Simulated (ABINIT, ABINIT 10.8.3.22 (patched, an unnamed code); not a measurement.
# A GW chain in ABINIT: LiF (Griceite)

How does a plane-wave GW calculation on LiF (Griceite) run from the first input to the gap?

Program: ABINIT 10.8.3.22 (patched build). Level of theory: LDA and many-body steps on it, plane waves. Results are calculated unless marked as measured.

### 1. Starting point

Symmetry: Fm-3m, No. 225, cubic system. The conventional cell has a = 4.028 Å, b = 4.028 Å, c = 4.028 Å, α = 90.00°, β = 90.00°, γ = 90.00°. Nearest to Li lie 6 F at 2.01 Å. Nearest to F lie 6 Li at 2.01 Å. Farther neighbours and most contacts between anions are not listed.

The cell and positions come from the Crystallography Open Database and are kept as given unless a step says otherwise.

### 2. Ground state

This step: ABINIT 10.8.3.22 (patched build); DFT, LDA, plane waves, norm-conserving pseudopotentials.

The ground-state density comes first.

Contents of run.abi:

```
acell 3*1.0 Angstrom
rprim 
  -0.000000000000 2.014000000000 2.014000000000
  2.014000000000 -0.000000000000 2.014000000000
  2.014000000000 2.014000000000 -0.000000000000
ntypat 2
znucl 3 9
natom 2
typat 1 2
xred 
  0.000000000000 0.000000000000 0.000000000000
  0.500000000000 0.500000000000 0.500000000000
pp_dirpath "pseudos"
pseudos "Li.upf, F.upf"
ecut 36
ngkpt 8 8 8
nshiftk 1
shiftk 0 0 0
kptopt 1
chksymbreak 0
nband 10
occopt 1
tolvrs 1e-10
nstep 60
prtwf 0
optforces 0
optstress 0
indata_prefix "in"
outdata_prefix "out"
tmpdata_prefix "tmp"
```

Launch:

```bash
$ abinit run.abi > log
```

Numbers of over 12 decimals in the logs are rounded to 6 here.

The program printed:

```text
.Version 10.8.3.22 of ABINIT. v10.8.2 released Aug 2026.

 Symmetries : space group Fm -3 m (#225); Bravais cF (face-center cubic)
================================================================================
 Values of the parameters that define the memory need of the present run
     intxc =       0    ionmov =       0      iscf =       7    lmnmax =       5
     lnmax =       5     mgfft =      30  mpssoang =       3    mqgrid =    3001
     natom =       2  nloc_mem =       1    nspden =       1   nspinor =       1
    nsppol =       1      nsym =      48    n1xccc =    2501    ntypat =       2
    occopt =       1   xclevel =       1
-    mband =          10        mffmem =           1         mkmem =          29
       mpw =        1155          nfft =       27000          nkpt =          29
================================================================================
  Rough estimation (10% accuracy) of disk space for files :
================================================================================

--------------------------------------------------------------------------------
------------- Echo of variables that govern the present computation ------------
--------------------------------------------------------------------------------
 -outvars: echo values of preprocessed input variables --------
            acell      1.8897261259E+00  1.8897261259E+00  1.8897261259E+00 Bohr

      chksymbreak           0
             ecut      3.60000000E+01 Hartree
-          fftalg         112

              ixc       -1012
              kpt      0.00000000E+00  0.00000000E+00  0.00000000E+00
                       1.25000000E-01  0.00000000E+00  0.00000000E+00
                       2.50000000E-01  0.00000000E+00  0.00000000E+00
                       3.75000000E-01  0.00000000E+00  0.00000000E+00
                       5.00000000E-01  0.00000000E+00  0.00000000E+00
                       1.25000000E-01  1.25000000E-01  0.00000000E+00
                       2.50000000E-01  1.25000000E-01  0.00000000E+00
                       3.75000000E-01  1.25000000E-01  0.00000000E+00
                       5.00000000E-01  1.25000000E-01  0.00000000E+00
   [... 18 further rows ...]
                      -3.75000000E-01  5.00000000E-01  1.25000000E-01
                      -2.50000000E-01  5.00000000E-01  2.50000000E-01
         kptrlatt        8    0    0      0    8    0      0    0    8
          kptrlen      4.30589384E+01
P           mkmem          29
            natom           2
            nband          10
            ngfft          30      30      30
             nkpt          29
            nstep          60
             nsym          48
           ntypat           2
              occ      2.000000  2.000000  2.000000  2.000000  2.000000  0.000000
                       0.000000  0.000000  0.000000  0.000000
        optforces           0
        optstress           0
            prtwf           0
            rprim     -0.0000000000E+00  2.0140000000E+00  2.0140000000E+00
[...]
spgroup         225

           tolvrs      1.00000000E-10

             xred      0.0000000000E+00  0.0000000000E+00  0.0000000000E+00
[...]
znucl        3.00000    9.00000

================================================================================

 chkinp: Checking input parameters for consistency.

================================================================================
== DATASET  1 ==================================================================
-   mpi_nproc: 1, omp_nthreads: -1 (-1 if OMP is not activated)

--- !DatasetInfo
iteration_state: {dtset: 1, }
dimensions: {natom: 2, nkpt: 29, mband: 10, nsppol: 1, nspinor: 1, nspden: 1, mpw: 1155, }
cutoff_energies: {ecut:  36.0, pawecutdg:  -1.0, }
electrons: {nelect:   1.00000000E+01, charge:   0.00000000E+00, occopt:   1.00000000E+00, tsmear:   1.00000000E-02, }

 Real(R)+Recip(G) space primitive vectors, cartesian coordinates (Bohr,Bohr^-1):
 R(1)=  0.0000000  3.8059084  3.8059084  G(1)= -0.1313747  0.1313747  0.1313747
 R(2)=  3.8059084  0.0000000  3.8059084  G(2)=  0.1313747 -0.1313747  0.1313747
 R(3)=  3.8059084  3.8059084  0.0000000  G(3)=  0.1313747  0.1313747 -0.1313747
 Unit cell volume ucvol=  1.1025670E+02 bohr^3
 Angles (23,13,12)=  6.00000000E+01  6.00000000E+01  6.00000000E+01 degrees

 getcut: wavevector=  0.0000  0.0000  0.0000  ngfft=  30  30  30
         ecut(hartree)=     36.000   => boxcut(ratio)=   2.06592

--- Pseudopotential description ------------------------------------------------
- Li Generated using ONCVPSP code by D. R. Hamann
-  3.00000   3.00000  180309                  znucl, zion, pspdat
12 -1012 1 -1 1944                            pspcod,pspxc,lmax,lloc,mmax
     nproj     2     2     0
  pspatm : epsatm=    2.61415252
         --- l  ekb(1:nproj) -->
[...]
pspatm: atomic psp has been read  and splines computed

- F Generated using ONCVPSP code by D. R. Hamann
-  9.00000   7.00000  201202                  znucl, zion, pspdat
12 -1012 2 -1 824                             pspcod,pspxc,lmax,lloc,mmax
     nproj     2     2     1
  pspatm : epsatm=    4.94580260
         --- l  ekb(1:nproj) -->
[...]
1   -4.029087   -1.312559
             2   -2.364936
 pspatm: atomic psp has been read  and splines computed

   7.55995512E+01                                ecore*ucvol(ha*bohr**3)
--------------------------------------------------------------------------------

_setup2: Arith. and geom. avg. npw (full set) are    1137.021    1137.006

================================================================================

--- !BeginCycle
iteration_state: {dtset: 1, }
solver: {iscf: 7, nstep: 60, nline: 4, wfoptalg: 0, }
tolerances: {tolvrs: 1.00E-10, }

     iter   Etot(hartree)      deltaE(h)  residm     vres2
 ETOT  1  -31.789549230694    -3.179E+01 1.919E-01 7.898E+01
 ETOT  2  -31.805428927075    -1.588E-02 6.233E-04 6.186E+01
 ETOT  3  -31.829565212621    -2.414E-02 1.267E-03 1.289E+00
 ETOT  4  -31.829981746077    -4.165E-04 1.304E-04 9.793E-04
 ETOT  5  -31.829982094784    -3.487E-07 1.079E-04 1.648E-06
 ETOT  6  -31.829982094959    -1.746E-10 7.580E-05 7.766E-08
 ETOT  7  -31.829982094971    -1.235E-11 7.049E-05 1.104E-08
 ETOT  8  -31.829982094975    -3.741E-12 4.720E-05 9.244E-11

 At SCF step    8       vres2   =  9.24E-11 < tolvrs=  1.00E-10 =>converged.

--- !ResultsGS
iteration_state: {dtset: 1, }
comment   : Summary of ground state results
lattice_vectors:
- [ -0.0000000,   3.8059084,   3.8059084, ]
- [  3.8059084,  -0.0000000,   3.8059084, ]
- [  3.8059084,   3.8059084,  -0.0000000, ]
lattice_lengths: [   5.38237,    5.38237,    5.38237, ]
lattice_angles: [ 60.000,  60.000,  60.000, ] # degrees, (23, 13, 12)
lattice_volume:   1.1025670E+02
convergence: {deltae: -3.741E-12, res2:  9.244E-11, residm:  4.720E-05, diffor:  0.000E+00, }
etotal    :  -3.18299821E+01
entropy   :   0.00000000E+00
fermie    :  -5.01817454E-02
cartesian_stress_tensor: null
pressure_GPa: null
xred      :
- [  0.0000E+00,   0.0000E+00,   0.0000E+00, Li]
- [  5.0000E-01,   5.0000E-01,   5.0000E-01,  F]
cartesian_forces: null
force_length_stats: {min: null, max: null, mean: null, }

 Integrated electronic density in atomic spheres:
 ------------------------------------------------
 Atom  Sphere_radius  Integrated_density
    1        2.00000          2.34361098
    2        2.00000          7.06344912
================================================================================

 ----iterations are completed or convergence reached----

 Mean square residual over all n,k,spin=   22.355E-08; max=  47.202E-06
 reduced coordinates (array xred) for    2 atoms
       0.000000000000      0.000000000000      0.000000000000
       0.500000000000      0.500000000000      0.500000000000
 rms dE/dt=  0.0000E+00; max dE/dt=  0.0000E+00; dE/dt below (all hartree)
    1       0.000000000000      0.000000000000      0.000000000000
    2       0.000000000000      0.000000000000      0.000000000000

 cartesian coordinates (angstrom) at end:
    1      0.000000     0.000000     0.000000
    2      2.014000     2.014000     2.014000
 length scales=  1.889726125908  1.889726125908  1.889726125908 bohr
              =  1.000000000000  1.000000000000  1.000000000000 angstroms
 prteigrs : about to open file out_EIG
 Fermi (or HOMO) energy (hartree) =  -0.05018   Average Vxc (hartree)=  -0.39142
 Eigenvalues (hartree) for nkpt=  29  k points:
 kpt#   1, nband= 10, wtk=  0.00195, kpt=  0.0000  0.0000  0.0000 (reduced coord)
  -1.50840   -0.76724   -0.05018   -0.05018   -0.05018    0.27557    0.81338    0.81338
   0.81338    0.83141
 prteigrs : prtvol=0 or 1, do not print more k-points.

--- !EnergyTerms
iteration_state     : {dtset: 1, }
comment             : Components of total free energy in Hartree
kinetic             :  2.13566420044117E+01
hartree             :  8.21696999463972E+00
xc                  : -7.05550569308440E+00
Ewald energy        : -2.04741383175823E+01
psp_core            :  6.85668535977648E-01
local_psp           : -2.73398394060627E+01
non_local_psp       : -7.21977921327456E+00
total_energy        : -3.18299820949749E+01
total_energy_eV     : -8.66137936989022E+02
band_energy         : -5.07604687137780E+00

== END DATASET(S) ==============================================================
================================================================================

 -outvars: echo values of variables after computation  --------
           etotal     -3.1829982095E+01
            nband          10
             nkpt          29
          spgroup         225
 [... the other variables as echoed above ...]

 Calculation completed.
```

Run time: 4.9 s. Hardware: 1 MPI rank of Intel Xeon 6975P-C (Granite Rapids), shared host; peak memory 0.06 GiB.

This step gave:

* total energy: -866.1379 eV
* gap: 8.864 eV
* k of the valence top: 0, 0, 0
* k of the conduction bottom: 0, 0, 0
* least direct gap: 8.864 eV

The gap is direct, at Γ.

(Part 1 of 3 ends here.)

[Paths, hosts, dates, memory and timing lines, banners, echoed tables and standing remarks are left out of the program output.]

[Logs are printed without paths, hosts, clocks, repeated set-up lines and the standing remarks that a program may print on its own settings, such as how far it seeks lower states.]

[Runs of the session that timed out or met a known fault of the program may be left out.]

[Hosts, paths, dates, database ids (printed as entryN), source tags and the programs' standing remarks are cut or masked in the printed files.]

[G0W0 gaps are taken among the corrected bands and points alone; a level outside them can change the order at an edge.]

[Where the unnamed code stands beside ABINIT at settings called matched, ABINIT's density can come from a denser mesh and the files from another edition; pairs whose starting gaps differed by over 0.03 eV were left out, so agreement reads better than it is.]
